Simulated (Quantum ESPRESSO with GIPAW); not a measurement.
# CO2: reducing one 13C shielding tensor by hand

A GIPAW calculation (PBEsol, plane-wave PAW, Quantum ESPRESSO with GIPAW in a patched development version; no macroscopic shape term) gives this shielding tensor, in ppm and Cartesian axes, for one C site of CO2 (atom 5; CO2; site symmetry 2/m):

```
    -78.33        0.00        0.00
      0.00      140.27      167.98
      0.00      169.36       51.60
```

The cell is the Cmce form of a database entry, atoms relaxed, static and at 0 K.

Shifts follow from reference lines fitted to measured solids with this functional and these files. 13C: δ = (162.2 − σ), zero at TMS, fitted to 5 measured values, from C, Li2CO3, MgCO3, Na2CO3 and SiC, with a scatter of 0.85 ppm r.m.s., on σ without the shape term. Kinds of site that fitted badly were split off after the misses were seen, so the scatter is that of the points kept.

**Task.** Find the isotropic shielding, the principal values, span and skew, and the reduced anisotropy and asymmetry, and turn them into shifts.

1. The isotropic value is a third of the trace: (-78.33 + 140.27 + 51.60) / 3 = 37.8 ppm.

2. Line positions depend to first order on the symmetric part alone, (σ + σᵀ)/2. The antisymmetric part, at most 0.7 ppm here, drops out. Less the isotropic value, the symmetric part is

```
   -116.18        0.00        0.00
      0.00      102.42      168.67
      0.00      168.67       13.75
```

3. For this traceless matrix D, let p = tr(D²)/6 = 13513 and q = det(D)/2 = 1570761. With φ = arccos(q / p^(3/2)) / 3 = 0.02°, the eigenvalues are 2√p cos(φ + 120°·m): 232.5, -116.2 and -116.3. So σ11 = -78.5, σ22 = -78.3 and σ33 = 270.3 ppm.

4. Span Ω = σ33 − σ11 = 348.8 ppm. Skew κ = 3(σ_iso − σ22)/Ω = 1.00.

5. In the Haeberlen order, zz is the value farthest from σ_iso (270.3), yy the nearest (-78.3). The reduced anisotropy is σ_zz − σ_iso = 232.5 ppm and η = (σ_yy − σ_xx)/(σ_zz − σ_iso) = 0.00.

6. On the shift scale δ = (162.2 − σ): δ_iso = 124.4 ppm, δ11 = 240.7, δ22 = 240.6, δ33 = -108.1 ppm. From the shielding alone, a static powder pattern of a rigid site has its edges at δ11 and δ33 and its peak at δ22. The line's scatter, 0.85 ppm, is the least error to expect on δ_iso.

Measured cost of this study's runs, whether or not they are used above (PBEsol, CO2, 6 atoms, k-mesh 5×5×3, cutoff 55 Ry), all on 4 MPI ranks of Arm Neoverse V2, shared host:

| program | run | wall time |
| --- | --- | --- |
| Quantum ESPRESSO's pw.x | SCF | 43 s |
| Quantum ESPRESSO's gipaw.x | NMR shieldings | 88 s |

Each time is that of one step. Some steps read the files of earlier runs, which need not all be listed here.

[Banner, clock, file and message-heading lines were taken out of the pw.x and gipaw.x logs.]

[Logs are printed without paths, hosts, clocks, repeated set-up lines and the standing remarks that a program may print on its own settings, such as how far it seeks lower states.]

[Hosts, paths, dates, database ids (printed as entryN), source tags and the programs' standing remarks are cut or masked in the printed files.]

[This study's Quantum ESPRESSO runs used a patched development version (8.0dev).]
